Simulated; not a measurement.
## The self-interstitial Ga_i (6-fold void) in GaN (P6_3mc) at charge +2

How does the lattice of GaN (P6_3mc) respond to Ga_i (6-fold void) at charge +2, and which states lie at the filling edge? The model is a cell of 72 host atoms with 1 Ga put in.

Calculated with an electronic-structure code; plane-wave PAW DFT, r2SCAN and HSE06; relaxation and single points of a defect supercell at fixed charge in a uniform background.

Most raw output is cut from this account.

### 1. Starting point

The cell holds 73 atoms: 37 Ga and 36 N. Its edges and angles: a = 9.549 Å, b = 9.549 Å, c = 10.367 Å, α = 90.0°, β = 90.0°, γ = 120.0°. It derives from GaN (space group P6_3mc). Nearest the centre at fractional (0.721, 0.776, 0.344): Ga73 at 0.00 Å, N43 at 1.87 Å, Ga41 at 1.87 Å, N67 at 1.87 Å, Ga65 at 1.87 Å, N68 at 1.87 Å, Ga66 at 1.87 Å, N35 at 2.91 Å. The cell carries charge +2.

Coordinates:

Known beforehand: the electronic dielectric constant, (5.84, 5.84, 6.02), and the static one, (10.10, 10.10, 11.18), computed on the host (DFPT, PBEsol).

The cell's shortest repeat is 9.5 Å.

Spin is on, and the cell's moment is fixed at 1 μB.

### 2. Relaxing the atoms, r2SCAN

Each atom starts 0.05 Å or so off its site in a random direction: a symmetric start keeps its symmetry, and would miss off-centre moves and Jahn–Teller distortions. Forces are taken at one point at (¼, ¼, ¼). The cell holds 2 electrons fewer than the neutral one, with a uniform background that keeps it neutral on the whole. The electron count is odd, so at least one spin is unpaired; this run locks the moment at 1 μB.

File qp2_M1.relax/input.yaml:

```yaml
crystal:
  lattice:
    - [3.18308641, 0.0, 0.0]
    - [-1.5915432, 2.75663369, 0.0]
    - [0.0, 0.0, 5.18358056]
  atoms:
    - { symbol: Ga, position: [0.666667, 0.333333, 0.499108] }
    - { symbol: Ga, position: [0.333333, 0.666667, 0.999108] }
    - { symbol: "N", position: [0.666667, 0.333333, 0.875892] }
    - { symbol: "N", position: [0.333333, 0.666667, 0.375892] }
  supercell: [3, 3, 2]
  defects:
    - { interstitial: { symbol: Ga, position: [0.72109, 0.775513, 0.34375] } }
total_charge: 2
basis:
  ecutwfc: 500
  xc_grid: 2
hamiltonian:
  xc: r2scan
kpoints:
  mp_grid: { grid: [1, 1, 1], shift: [0.25, 0.25, 0.25] }
magnetization:
  spin_polarized: true
  initial_magnetization: 1
  spin_locking: { lock_magnetization: hard }
scf:
  occupations: { method: fixed }
  max_iter: 60
output:
  forces: true
  charged_corrections:
    epsilon: [5.84, 5.84, 6.02]
    static_epsilon: [10.1, 10.1, 11.18]
    defect_position: [0.72109, 0.775513, 0.34375]
relax:
  f_tol: 0.02
  max_steps: 60
  random_displacement: { amplitude: 0.05, seed: 1897 }
checkpoint:
  write: "../qp2_M1.relax.run"
  compress: false
  write_wavefunctions: true
  write_every: 100000
```

Run with:

```
$ dft run input.yaml --threads 32 --pin off --max-ram 84787MiB --backend cuda --events-out ev --progress --plain --runs-dir out --max-vram 78GiB
```

The job ended after 13 s (1 × NVIDIA GB200 with 32 threads of Arm Neoverse V2, shared host; peak memory 2.4 GiB; 47 s of CPU time).

Step by step:

| step | energy less that of the first step (eV) | largest force component (eV/Å) |
| --- | --- | --- |
| 1 | 0.0000 | 13.3470 |
| 2 | -7.4953 | 4.8626 |
| 3 | -10.1590 | 1.7322 |
| 4 | -10.6182 | 0.8484 |
| 5 | -10.8656 | 0.6294 |
| 6 | -11.0599 | 0.2926 |
| 7 | -11.1180 | 0.0484 |
| 8 | -11.1190 | 0.0255 |
| 9 | -11.1191 | 0.0118 |

The atoms that moved most (Å, from the sites as typed, ahead of the random displacement, the mean shift of all atoms taken out):

| atom | dx | dy | dz | length |
| --- | --- | --- | --- | --- |
| Ga73 | 0.003 | -0.887 | 0.288 | 0.933 |
| Ga66 | -0.003 | 0.185 | 0.164 | 0.247 |
| Ga34 | -0.150 | -0.070 | 0.163 | 0.233 |
| Ga58 | 0.146 | -0.070 | 0.166 | 0.232 |
| Ga65 | 0.064 | 0.047 | -0.214 | 0.228 |
| Ga41 | -0.059 | 0.044 | -0.213 | 0.225 |
| Ga33 | 0.001 | -0.061 | -0.211 | 0.220 |
| N68 | 0.002 | 0.061 | -0.067 | 0.091 |

The largest force component ends at 0.0118 eV/Å, within the tolerance of 0.02 eV/Å. The energy fell by 11.12 eV, counted from the randomly displaced start.

Neighbours of Ga73 at the end:

| atom | distance (Å) |
| --- | --- |
| N67 | 1.957 |
| N35 | 1.958 |
| N43 | 1.959 |
| Ga41 | 2.412 |
| Ga65 | 2.414 |
| Ga33 | 2.415 |
| Ga58 | 2.498 |
| Ga66 | 2.502 |
| Ga34 | 2.504 |

### 3. Levels and charges at this geometry

The relaxed structure is kept and the sampling changed to a 2×2×2 shifted mesh. This run also reports how far each state near the gap is spread, and the spin density at the nuclei.

The sampling is now a 2×2×2 shifted mesh.

File qp2_M1.semi/input.yaml:

```yaml
crystal:
  checkpoint: "../qp2_M1.relax.run"
  host: checkpoint
total_charge: 2
basis:
  ecutwfc: 500
  xc_grid: 2
hamiltonian:
  xc: r2scan
kpoints:
  mp_grid: { grid: [2, 2, 2], shift: [0.5, 0.5, 0.5] }
magnetization:
  spin_polarized: true
  initial_magnetization: 1
  spin_locking: { lock_magnetization: hard }
scf:
  occupations: { method: fixed }
  max_iter: 60
output:
  forces: true
  charged_corrections:
    epsilon: [5.84, 5.84, 6.02]
    static_epsilon: [10.1, 10.1, 11.18]
    defect_position: [0.72109, 0.775513, 0.34375]
  eigenvalues: true
  eigenstates: { localisation: true }
  efg: {}
checkpoint:
  read: "../qp2_M1.relax.run"
  write: "../qp2_M1.semi.run"
  compress: false
  write_wavefunctions: false
  write_every: 100000
```

Wall time 9.7 s (1 × NVIDIA GB200 with 32 threads); peak memory 2.4 GiB; 2.2 min of CPU time.

Under r2SCAN at a 2×2×2 shifted mesh the largest force component on this structure is 0.09 eV/Å.

States next to the filling edge at the first k-point, on the run's own zero (eigenstates.tsv). The participation number counts the atoms that a state is spread over, of 73; bands count from 0.

| spin | band | energy (eV) | occupation | participation | largest share on | share |
| --- | --- | --- | --- | --- | --- | --- |
| down | 323 | 9.106 | 1.00 | 40.9 | N71 | 0.05 |
| down | 324 | 9.140 | 1.00 | 41.6 | N63 | 0.05 |
| down | 325 | 9.180 | 1.00 | 44.3 | N47 | 0.05 |
| down | 326 | 9.200 | 1.00 | 39.3 | N63 | 0.04 |
| down | 327 | 9.415 | 1.00 | 46.4 | N4 | 0.03 |
| down | 328 | 9.466 | 1.00 | 40.4 | N7 | 0.05 |
| down | 329 | 12.582 | 0.00 | 10.1 | Ga73 | 0.26 |
| down | 330 | 13.700 | 0.00 | 64.9 | Ga73 | 0.03 |
| down | 331 | 14.213 | 0.00 | 47.1 | N67 | 0.05 |
| down | 332 | 14.351 | 0.00 | 51.5 | N43 | 0.05 |
| down | 333 | 14.487 | 0.00 | 62.2 | Ga58 | 0.04 |
| up | 324 | 9.122 | 1.00 | 40.0 | N63 | 0.06 |
| up | 325 | 9.152 | 1.00 | 43.6 | N47 | 0.05 |
| up | 326 | 9.184 | 1.00 | 39.0 | N63 | 0.04 |
| up | 327 | 9.394 | 1.00 | 45.2 | N4 | 0.04 |
| up | 328 | 9.451 | 1.00 | 39.4 | N7 | 0.05 |
| up | 329 | 11.661 | 1.00 | 9.0 | Ga73 | 0.28 |
| up | 330 | 13.628 | 0.00 | 65.2 | N35 | 0.03 |
| up | 331 | 14.120 | 0.00 | 42.5 | Ga65 | 0.05 |
| up | 332 | 14.269 | 0.00 | 42.8 | N43 | 0.06 |
| up | 333 | 14.450 | 0.00 | 61.2 | Ga58 | 0.03 |
| up | 334 | 14.557 | 0.00 | 55.4 | N43 | 0.05 |

Under r2SCAN at the first k-point of a 2×2×2 shifted mesh, the highest filled state is spin up, spread over 9 of 73 atoms, and the lowest empty one, 0.92 eV above it, is spin down, spread over 10 of 73 atoms.

The largest moments in the atoms' spheres: Ga73 0.11, N60 0.07, N68 0.07, N36 0.07, N43 0.06, N67 0.06 μB.

Isotropic hyperfine couplings from the contact spin densities (Fermi contact term with core polarisation, no dipolar part), the largest:

| atom | isotope | distance from the centre (Å) | contact spin density (e/Å³) | A (MHz) |
| --- | --- | --- | --- | --- |
| Ga73 | 69Ga | 0.93 | 25.2 | 4021.2 |
| Ga26 | 69Ga | 4.87 | 0.700 | 111.7 |
| Ga18 | 69Ga | 3.73 | 0.694 | 110.6 |
| Ga42 | 69Ga | 3.72 | 0.692 | 110.4 |
| Ga33 | 69Ga | 3.04 | -0.525 | -83.6 |
| Ga65 | 69Ga | 2.04 | -0.525 | -83.6 |
| Ga41 | 69Ga | 2.03 | -0.516 | -82.3 |
| N43 | 14N | 1.87 | 0.738 | 35.4 |
| N67 | 14N | 1.88 | 0.736 | 35.2 |
| N35 | 14N | 2.89 | 0.734 | 35.1 |

### 4. Geometry, HSE06

A change of functional changes the forces, most of all where a carrier localises, so the structure is relaxed again under HSE06.

The sampling is now one point at (¼, ¼, ¼).

File qp2_M1.hrelax/input.yaml:

```yaml
crystal:
  checkpoint: "../qp2_M1.relax.run"
  host: checkpoint
total_charge: 2
basis:
  ecutwfc: 420
  xc_grid: 2
hamiltonian:
  xc: hse06
kpoints:
  mp_grid: { grid: [1, 1, 1], shift: [0.25, 0.25, 0.25] }
magnetization:
  spin_polarized: true
  initial_magnetization: 1
  spin_locking: { lock_magnetization: hard }
scf:
  occupations: { method: fixed }
  max_iter: 60
output:
  forces: true
  charged_corrections:
    epsilon: [5.84, 5.84, 6.02]
    static_epsilon: [10.1, 10.1, 11.18]
    defect_position: [0.72109, 0.775513, 0.34375]
relax:
  f_tol: 0.03
  max_steps: 40
  escape_saddle: false
checkpoint:
  write: "../qp2_M1.hrelax.run"
  compress: false
  write_wavefunctions: true
  write_every: 100000
```

The job ended after 27 s (1 × NVIDIA GB200 with 32 threads; peak memory 2.9 GiB; 2.1 min of CPU time).

Relaxation path:

| step | energy less that of the first step (eV) | largest force component (eV/Å) |
| --- | --- | --- |
| 1 | 0.0000 | 0.1430 |
| 2 | -0.0029 | 0.0581 |
| 3 | -0.0033 | 0.0174 |

The largest force component ends at 0.0174 eV/Å, within the tolerance of 0.03 eV/Å. The energy fell by 0.00 eV.

Neighbours of Ga73 at the end:

| atom | distance (Å) |
| --- | --- |
| N67 | 1.952 |
| N35 | 1.953 |
| N43 | 1.954 |
| Ga41 | 2.418 |
| Ga65 | 2.419 |
| Ga33 | 2.420 |
| Ga58 | 2.498 |
| Ga66 | 2.502 |
| Ga34 | 2.503 |

### 5. Single point on the relaxed structure

This run also reports how far each state near the gap is spread, and the spin density at the nuclei.

File qp2_M1.hyb/input.yaml:

```yaml
crystal:
  checkpoint: "../qp2_M1.hrelax.run"
  host: checkpoint
total_charge: 2
basis:
  ecutwfc: 420
  xc_grid: 2
hamiltonian:
  xc: hse06
kpoints:
  mp_grid: { grid: [1, 1, 1], shift: [0.25, 0.25, 0.25] }
magnetization:
  spin_polarized: true
  initial_magnetization: 1
  spin_locking: { lock_magnetization: hard }
scf:
  occupations: { method: fixed }
  max_iter: 60
output:
  forces: true
  charged_corrections:
    epsilon: [5.84, 5.84, 6.02]
    static_epsilon: [10.1, 10.1, 11.18]
    defect_position: [0.72109, 0.775513, 0.34375]
  eigenvalues: true
  eigenstates: { localisation: true }
  efg: {}
checkpoint:
  read: "../qp2_M1.hrelax.run"
  write: "../qp2_M1.hyb.run"
  compress: false
  write_wavefunctions: false
  write_every: 100000
```

Run time: 16 s. Hardware: 1 × NVIDIA GB200 with 32 threads; peak memory 3 GiB.

Under HSE06 at one point at (¼, ¼, ¼), the highest filled state is spin up, spread over 8 of 73 atoms, and the lowest empty one, 1.49 eV above it, is spin down, spread over 10 of 73 atoms.

The largest moments in the atoms' spheres: Ga73 0.12, N36 0.07, N68 0.07, N60 0.07, N67 0.06, N35 0.06 μB.

Contact couplings A = (2/3) μ0 ge μB gN μN ρs / (2S h), for each element's most abundant magnetic isotope:

| atom | isotope | distance from the centre (Å) | contact spin density (e/Å³) | A (MHz) |
| --- | --- | --- | --- | --- |
| Ga73 | 69Ga | 0.93 | 25.9 | 4125.7 |
| Ga42 | 69Ga | 3.72 | 0.595 | 94.8 |
| Ga41 | 69Ga | 2.04 | -0.559 | -89.1 |
| Ga33 | 69Ga | 3.04 | -0.477 | -76.0 |
| Ga65 | 69Ga | 2.05 | -0.474 | -75.6 |

### 6. Summary of results

| Quantity | Value |
| --- | --- |
| charge | +2 |
| total moment | 1.00 μB, locked in the input |
| energy gained in the first finished relaxation of this state as set up | 11.12 eV, from the start as set up |
| largest displacement from the places given at the start (HSE06) | 0.94 Å, counted against the far atoms |
| neighbours of Ga73 (HSE06) | N 1.95, N 1.95, N 1.95, Ga 2.42, Ga 2.42, Ga 2.42 Å |
| highest filled state at the first k-point (r2SCAN, 2×2×2 shifted mesh) | spin up, spread over 9 of 73 atoms |
| lowest empty state at the first k-point (r2SCAN, 2×2×2 shifted mesh) | 0.92 eV above it, spin down, spread over 10 of 73 atoms |
| largest moment in an atom's sphere (r2SCAN, 2×2×2 shifted mesh) | 0.11 μB on Ga73, 0.9 Å from the centre |
| largest contact hyperfine coupling (r2SCAN, 2×2×2 shifted mesh) | 4021 MHz (69Ga, Ga73) |
| highest filled state at the first k-point (HSE06, one point at (¼, ¼, ¼)) | spin up, spread over 8 of 73 atoms |
| lowest empty state at the first k-point (HSE06, one point at (¼, ¼, ¼)) | 1.49 eV above it, spin down, spread over 10 of 73 atoms |
| largest moment in an atom's sphere (HSE06, one point at (¼, ¼, ¼)) | 0.12 μB on Ga73, 0.9 Å from the centre |
| largest contact hyperfine coupling (HSE06, one point at (¼, ¼, ¼)) | 4126 MHz (69Ga, Ga73) |

What this shows: At charge +2 the cell relaxes by 11.12 eV from its start (a figure that depends in part on that start) in its first finished relaxation; after the last one (HSE06) atoms stand up to 0.94 Å from the places given at the start; at the first k-point (r2SCAN, 2×2×2 shifted mesh) the highest filled state is spread over 9 of 73 atoms and the lowest empty one lies 0.92 eV above it. The energy fell by 11.119 eV from the randomly displaced start; against the sites as typed, Ga73 ends farthest off, by 0.93 Å, once the mean shift is taken out. Ga73 ends 0.93 Å from where it was put, so the defect's name tells the start alone. Under HSE06, first to last step the energy falls by 0.003 eV; the largest move, 0.006 Å, is that of Ga41 and 1 other atom alike. Keep in mind (HSE06 results): one k-point off the zone centre stands for the whole zone.

[Logs are printed without paths, hosts, clocks, repeated set-up lines and the standing remarks that a program may print on its own settings, such as how far it seeks lower states.]

[Hosts, paths, dates, database ids (printed as entryN), source tags and the programs' standing remarks are cut or masked in the printed files.]

[A defect's name tells the site on which it was built; relaxed atoms can leave that site.]

[For some hosts the program warned that the k-mesh of the response run may be too coarse for force constants and the static dielectric constant; such warnings are not shown here.]
